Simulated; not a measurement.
# H_i (bond centre, by O) (0) in a 64-atom cell of LiLaO2 (P2_1/c), part 2 of 2

Aim: the structure, spin and electronic states of H_i (bond centre, by O) in LiLaO2 (P2_1/c) with charge 0. The model is a cell of 64 host atoms with 1 H put in.

Plane-wave PAW DFT, PBEsol; relaxation and single points of a defect supercell.

So far: Set-up; Relaxing the atoms, PBEsol.

### Step 2. Relaxing the atoms, PBEsol (continued)

Level of this step: plane-wave PAW DFT, PBEsol; relaxation of all atoms of a defect supercell.

Step by step:

| step | energy less that of the first step (eV) | largest force component (eV/Å) |
| --- | --- | --- |
| 1 | 0.0000 | 13.0680 |
| 2 | -2.3987 | 6.8893 |
| 3 | -3.5456 | 3.9765 |
| 4 | -4.5478 | 1.5314 |
| 5 | -4.9764 | 0.3935 |
| 6 | -5.0963 | 0.5161 |
| 7 | -5.1392 | 0.4177 |
| 8 | -5.1406 | 0.2975 |
| 9 | -5.1906 | 0.2190 |
| 10 | -5.2036 | 0.3556 |
| 11 | -5.2263 | 0.1248 |
| 12 | -5.2291 | 0.0366 |
| 13 | -5.2303 | 0.0212 |
| 14 | -5.2306 | 0.0186 |

The atoms that moved most (Å, from the sites as typed, ahead of the random displacement, the mean shift of all atoms taken out):

| atom | dx | dy | dz | length |
| --- | --- | --- | --- | --- |
| H65 | -0.091 | 0.725 | 0.446 | 0.856 |
| Li1 | -0.040 | -0.163 | -0.049 | 0.175 |
| O57 | 0.135 | 0.020 | -0.083 | 0.160 |
| O45 | -0.016 | -0.128 | -0.012 | 0.130 |
| La23 | -0.076 | 0.089 | 0.031 | 0.121 |
| O39 | -0.100 | 0.050 | 0.005 | 0.112 |
| Li4 | -0.021 | -0.009 | -0.098 | 0.100 |
| La17 | 0.087 | -0.043 | 0.005 | 0.097 |

The largest force component ends at 0.0186 eV/Å, within the tolerance of 0.02 eV/Å. The energy fell by 5.23 eV, counted from the randomly displaced start.

Neighbours of H65 at the end:

| atom | distance (Å) |
| --- | --- |
| O57 | 1.055 |
| Li1 | 1.778 |
| La23 | 2.324 |
| Li12 | 2.370 |
| Li7 | 2.578 |
| O56 | 2.639 |
| La28 | 3.016 |
| La17 | 3.034 |
| O52 | 3.050 |
| O40 | 3.060 |

### Step 3. Single point on the relaxed structure

Defect states can disperse in a cell of this size, so the energy is taken again at a 2×2×2 shifted mesh, on the relaxed structure. This run also reports how far each state near the gap is spread, and the spin density at the nuclei.

The sampling is now a 2×2×2 shifted mesh.

q0_M1.point/input.yaml reads:

```yaml
crystal:
  checkpoint: "../q0_M1.relax.run"
  host: checkpoint
basis:
  ecutwfc: 420
  xc_grid: 2
hamiltonian:
  xc: pbesol
kpoints:
  mp_grid: { grid: [2, 2, 2], shift: [0.5, 0.5, 0.5] }
magnetization:
  spin_polarized: true
  initial_magnetization: 1
  spin_locking: { lock_magnetization: hard }
scf:
  occupations: { method: fermi_dirac, width: 0.01 }
  max_iter: 60
output:
  forces: true
  eigenvalues: true
  charged_corrections:
    epsilon: [4.5, 4.58, 4.51]
    static_epsilon: [[20.94, 0.0, 1.74], [0.0, 19.87, 0.0], [1.74, 0.0, 23.55]]
    defect_position: [0.382164, 0.327148, 0.441644]
  eigenstates: { localisation: true }
  populations: true
  efg: {}
checkpoint:
  read: "../q0_M1.relax.run"
  write: "../q0_M1.point.run"
  compress: false
  write_wavefunctions: false
  write_every: 100000
```

Launch:

```sh
> dft run input.yaml --threads 4 --pin off --max-ram 7536MiB --backend cpu --events-out ev --progress --plain --runs-dir out
```

Numbers of over 12 decimals in the logs are rounded to 6 here.

Output:

```text
[...]
crystal.checkpoint: the structure is that of <dir>, a `relax` run, at its step 14: its result, under pbesol at a charge of 0 e; 65 atoms read, 0 with a starting moment; crystal.structure_sha256 for this input is
La: projections on atomic orbitals take those of the free atom [Kr 4d10] 4f0 5s2 5p6 5d1 6s2, of charge +0.00 (hamiltonian.pseudopotentials.projection_atoms); the dataset's partial waves leave at most 1.9e-5 of an orbital's norm unspanned inside its sphere
La: output.efg is read without spin–orbit coupling, which moves field gradients at and beside such atoms by some per cent and up to a factor of two; PAW files take it under magnetization.noncollinear and magnetization.spin_orbit
[...]
Crystal: 65 atoms, lattice volume = 819.245 Å³
Basis set: ecut = 420 eV, 16015 PW (Γ), exchange–correlation on 150×128×150 points (8 copies of the dense FFT grid, shifted against one another)
Bands: 274, of which v1, the nominal top of the filled ones, is band 209 counted from 1 (208 counted from 0)
Symmetry: 1 space group operations
[...]
k-points: 4 of 8 (time reversal used)
[...]
Stability of the state it starts from, as read at its close in the collinear treatment: not read negative (Ritz values of 1 − χ₀K, real part plus size of imaginary part, from 1.1 to 1.1, by its mixing steps under no symmetry); [...]
Starting moments: Σ|m| = 1 μB on 65 of 65 sites; this step starts from the density that it was given
[...]
iter 1 solved again at ethr=5.36e-7 eV; its pass at ethr=3.10e-3 eV (dr2=2.24e-3 eV) is discarded
[...]
SCF iter   7: F=-119890.260397 eV  HF=-119890.260397 eV  |F-HF|=1.31e-10  |Δ(HF+E_count)|=   4.71e-9  Δρ=3.25e-7 (↑3.25e-7 ↓3.19e-7)  dr2=3.25e-9  dr2_m=1.37e-10  M=1.000 μB ∫|m|=1.037 μB  ethr=1.31e-11  ⟨swp⟩=3.0  Hψ=4664  notcnv=0
SCF 1 converged in 7 iterations: F = -119890.260397 eV  dr2 = 3.25e-9
[...]
SCF converged after 7 iterations
[...]
Magnetization: 1.0000 μB (209.0000 up, 208.0000 down)
Absolute magnetization: 1.0399 μB (∫|ρ↑−ρ↓|, with the PAW one-centre terms)
[...]
Per-site moments (μB) at R_I (Å): [(0.00961652, 0.733547), (1.520600122572181e-5, 0.786381), (0.000235551, 0.775344), [... 62 left out ...]
Free energy (F): -119890.260397 eV
[...]
Internal energy: -119890.260397 eV  (E = F + TS)
E sigma→0 (E₀):  -119890.260397 eV
Fermi energy:    12.072739 (↑ 12.114900, ↓ 10.568547) eV
[...]
--- Forces (eV/Å), atoms counted from 1 ---
  atom   1  Li     0.01048136     0.00869517    -0.01622464
  atom   2  Li    -0.00147428     0.00022659     0.00141668
  [... 4 atoms left out ...]
  atom   7  Li    -0.00196959     0.00104674     0.00415691
  [... 4 atoms left out ...]
  atom  12  Li     0.00385392    -0.00378440     0.00005202
  [... 4 atoms left out ...]
  atom  17  La     0.00152231    -0.01122481     0.00071865
  [... 7 atoms left out ...]
  atom  25  La     0.00301061     0.00952733    -0.00752445
  [... 7 atoms left out ...]
  atom  33  O     -0.00028377    -0.00275695     0.00361046
  [... 11 atoms left out ...]
  atom  45  O      0.00122813     0.00794563     0.00011563
  [... 11 atoms left out ...]
  atom  57  O     -0.00561789     0.00354357     0.00441480
  [... 3 atoms left out ...]
  atom  61  O     -0.00222066    -0.00093074     0.00719026
  [... 3 atoms left out ...]
  atom  65  H      0.00691116    -0.00398781     0.00872198
  max |Σ_I F_I| component: 1.24e-5 eV/Å
--- PAW observables at the nuclei: V_zz in 10²¹ V/m², potentials from the cell's mean, atoms counted from 1 ---
  atom   1  Li V_zz =    +0.265697   η = 0.5181   by run symmetry: allowed
            electrostatic potential = -173.961613 V   contact ρ = 93.110544 e/Å³   contact ρ_s (e/Å³): all electrons +0.095482, valence +0.095024
  [... 10 lines on atoms farther from the defect left out ...]
  atom   7  Li V_zz =    -0.170294   η = 0.2357   by run symmetry: allowed
[...]
atom  12  Li V_zz =    -0.092688   η = 0.3000   by run symmetry: allowed
[...]
atom  17  La V_zz =    -9.342035   η = 0.7774   by run symmetry: allowed
[...]
atom  25  La V_zz =    +9.067627   η = 0.8672   by run symmetry: allowed
[...]
atom  33  O  V_zz =    -0.833283   η = 0.7488   by run symmetry: allowed
[...]
atom  45  O  V_zz =    -0.737639   η = 0.4463   by run symmetry: allowed
[...]
atom  57  O  V_zz =   +10.445252   η = 0.1049   by run symmetry: allowed
[...]
atom  61  O  V_zz =    +1.701223   η = 0.3924   by run symmetry: allowed
[...]
atom  65  H  V_zz =    +1.824661   η = 0.3460   by run symmetry: allowed
[...]
--- Band table (eV; the first three rows and the last of 8) ---
[...]
[... further k-points left out ...]
--- Löwdin populations: 65 sites ---
  site symbol       q [e]    m [muB]
     0     Li      2.2656     0.0314
     1     Li      2.2581     0.0006
  [... 4 atoms left out ...]
     6     Li      2.2609     0.0021
  [... 4 atoms left out ...]
    11     Li      2.2632     0.0089
  [... 4 atoms left out ...]
    16     La     10.2345     0.0120
  [... 7 atoms left out ...]
    24     La     10.2410     0.0172
  [... 7 atoms left out ...]
    32      O      6.6861    -0.0007
  [... 11 atoms left out ...]
    44      O      6.6403     0.0097
  [... 11 atoms left out ...]
    56      O      6.6761     0.1269
  [... 3 atoms left out ...]
    60      O      6.7525     0.0007
  [... 3 atoms left out ...]
    64      H      0.7797     0.1152
  spilling = 0.004557 (of n_electrons = 417.000000)
```

Run time: 3.2 min. Hardware: 4 threads of Arm Neoverse V1, shared host; peak memory 4.8 GiB; 12 min of CPU time.

In the SCF lines HF is the Harris–Foulkes energy and dr2 the Hartree energy of the density residual, in eV; the loop may stop once dr2 is under the threshold and the program's other checks hold. Hψ counts applications of the Hamiltonian.

Under PBEsol at a 2×2×2 shifted mesh the largest force component on this structure is 0.02 eV/Å.

From eigenstates.tsv, first k-point; energies on the run's zero. The participation number counts the atoms that a state is spread over, of 65; bands count from 0.

| spin | band | energy (eV) | occupation | participation | largest share on | share |
| --- | --- | --- | --- | --- | --- | --- |
| down | 202 | 8.369 | 1.00 | 30.4 | O52 | 0.08 |
| down | 203 | 8.393 | 1.00 | 31.9 | O62 | 0.08 |
| down | 204 | 8.423 | 1.00 | 30.9 | O48 | 0.06 |
| down | 205 | 8.434 | 1.00 | 28.8 | O43 | 0.08 |
| down | 206 | 8.535 | 1.00 | 31.1 | O61 | 0.06 |
| down | 207 | 8.580 | 1.00 | 28.2 | O62 | 0.06 |
| down | 208 | 12.512 | 0.00 | 14.2 | H65 | 0.19 |
| down | 209 | 12.721 | 0.00 | 41.8 | La26 | 0.05 |
| down | 210 | 12.748 | 0.00 | 42.2 | La19 | 0.05 |
| down | 211 | 12.760 | 0.00 | 42.0 | La19 | 0.05 |
| down | 212 | 12.830 | 0.00 | 32.9 | La27 | 0.07 |
| up | 203 | 8.389 | 1.00 | 31.8 | O62 | 0.08 |
| up | 204 | 8.419 | 1.00 | 31.2 | O48 | 0.06 |
| up | 205 | 8.428 | 1.00 | 29.5 | O43 | 0.08 |
| up | 206 | 8.530 | 1.00 | 31.0 | O61 | 0.06 |
| up | 207 | 8.576 | 1.00 | 28.1 | O43 | 0.06 |
| up | 208 | 11.694 | 1.00 | 8.0 | H65 | 0.29 |
| up | 209 | 12.709 | 0.00 | 42.1 | La26 | 0.05 |
| up | 210 | 12.737 | 0.00 | 41.8 | La19 | 0.05 |
| up | 211 | 12.748 | 0.00 | 42.6 | La27 | 0.05 |
| up | 212 | 12.799 | 0.00 | 32.9 | La27 | 0.07 |
| up | 213 | 12.926 | 0.00 | 35.8 | La19 | 0.06 |

Under PBEsol at the first k-point of a 2×2×2 shifted mesh, the highest filled state is spin up, spread over 8 of 65 atoms, and the lowest empty one, 0.82 eV above it, is spin down, spread over 14 of 65 atoms.

Löwdin populations of the atoms near the centre, and their excess over far atoms of the same element, which can also hold differences between inequivalent host sites (the log counts sites from 0):

| atom | distance from the centre (Å) | electrons | excess |
| --- | --- | --- | --- |
| H65 | 0.85 | 0.780 | - |
| O57 | 1.06 | 6.676 | -0.014 |
| Li1 | 1.11 | 2.266 | 0.008 |
| O61 | 2.51 | 6.752 | 0.062 |
| O33 | 2.55 | 6.686 | -0.004 |
| La17 | 2.65 | 10.234 | -0.014 |
| La25 | 2.82 | 10.241 | -0.007 |
| Li12 | 2.86 | 2.263 | 0.006 |

The largest moments in the atoms' spheres: O57 0.06, La28 0.05, La23 0.05, La18 0.02, H65 0.02, O45 0.01 μB.

Isotropic hyperfine couplings from the contact spin densities (Fermi contact term with core polarisation, no dipolar part), the largest:

| atom | isotope | distance from the centre (Å) | contact spin density (e/Å³) | A (MHz) |
| --- | --- | --- | --- | --- |
| O57 | 17O | 1.06 | 1.33 | -119.7 |
| La28 | 139La | 3.46 | 1.08 | 101.8 |
| La23 | 139La | 3.01 | 0.659 | 62.2 |
| H65 | 1H | 0.85 | 0.0909 | 60.2 |
| Li1 | 7Li | 1.11 | 0.0955 | 24.6 |
| La18 | 139La | 3.34 | 0.117 | 11.0 |
| La29 | 139La | 5.35 | 0.110 | 10.3 |
| La17 | 139La | 2.65 | 0.106 | 10.0 |
| La20 | 139La | 5.46 | 0.0765 | 7.2 |
| La31 | 139La | 5.20 | 0.0580 | 5.5 |

From the caveats of place-levels on the PBEsol run of this state at a 2×2×2 shifted mesh, each cut to its opening words:

- charge 0 (1 μB): the far atoms show a dipole or second moment of the defect's charge, for which the correction takes or leaves out 0.059 eV: further moments aren't read, and [...]
- charge 0 (1 μB): its displacements don't fall off away from the defect: farther atoms stand 0.071 Å off the host's places

### Step 4. Results

```yaml
charge: 0
total_moment: 1.00 μB, locked in the input
energy_gained_in_the_first_finished_relaxation_of_this_state_as_set_up: 5.23 eV, from the start as set up
largest_displacement_from_the_places_given_at_the_start: 0.86 Å
neighbours_of_h65: O 1.06, Li 1.78, La 2.32, Li 2.37, Li 2.58, O 2.64 Å
highest_filled_state_at_the_first_k_point: spin up, spread over 8 of 65 atoms
lowest_empty_state_at_the_first_k_point: 0.82 eV above it, spin down, spread over 14 of 65 atoms
largest_contact_hyperfine_coupling: -120 MHz (17O, O57)
```

At charge 0 the cell relaxes by 5.23 eV from its start (a figure that depends in part on that start) in its first finished relaxation; after the last one (PBEsol) atoms stand up to 0.86 Å from the places given at the start; at the first k-point the highest filled state is spread over 8 of 65 atoms and the lowest empty one lies 0.82 eV above it. place-levels (PBEsol) holds charge 0 at 1 μB, and puts (+1/0) at 3.76 eV (no change of the lowest state) and (0/−1) at 1.03 eV (no change of the lowest state) above the valence top, with a gap of 3.74 eV. The energy fell by 5.231 eV from the randomly displaced start; against the sites as typed, H65 ends farthest off, by 0.86 Å, once the mean shift is taken out. H65 ends 0.85 Å from where it was put, so the defect's name tells the start alone. Limits: PBEsol makes the gap too small and tends to spread out bound carriers; spin–orbit coupling, which can matter with heavy atoms, is left out.

[Logs are printed without paths, hosts, clocks, repeated set-up lines and the standing remarks that a program may print on its own settings, such as how far it seeks lower states.]

[Hosts, paths, dates, database ids (printed as entryN), source tags and the programs' standing remarks are cut or masked in the printed files.]

[A defect's name tells the site on which it was built; relaxed atoms can leave that site.]

[For some hosts the program warned that the k-mesh of the response run may be too coarse for force constants and the static dielectric constant; such warnings are not shown here.]
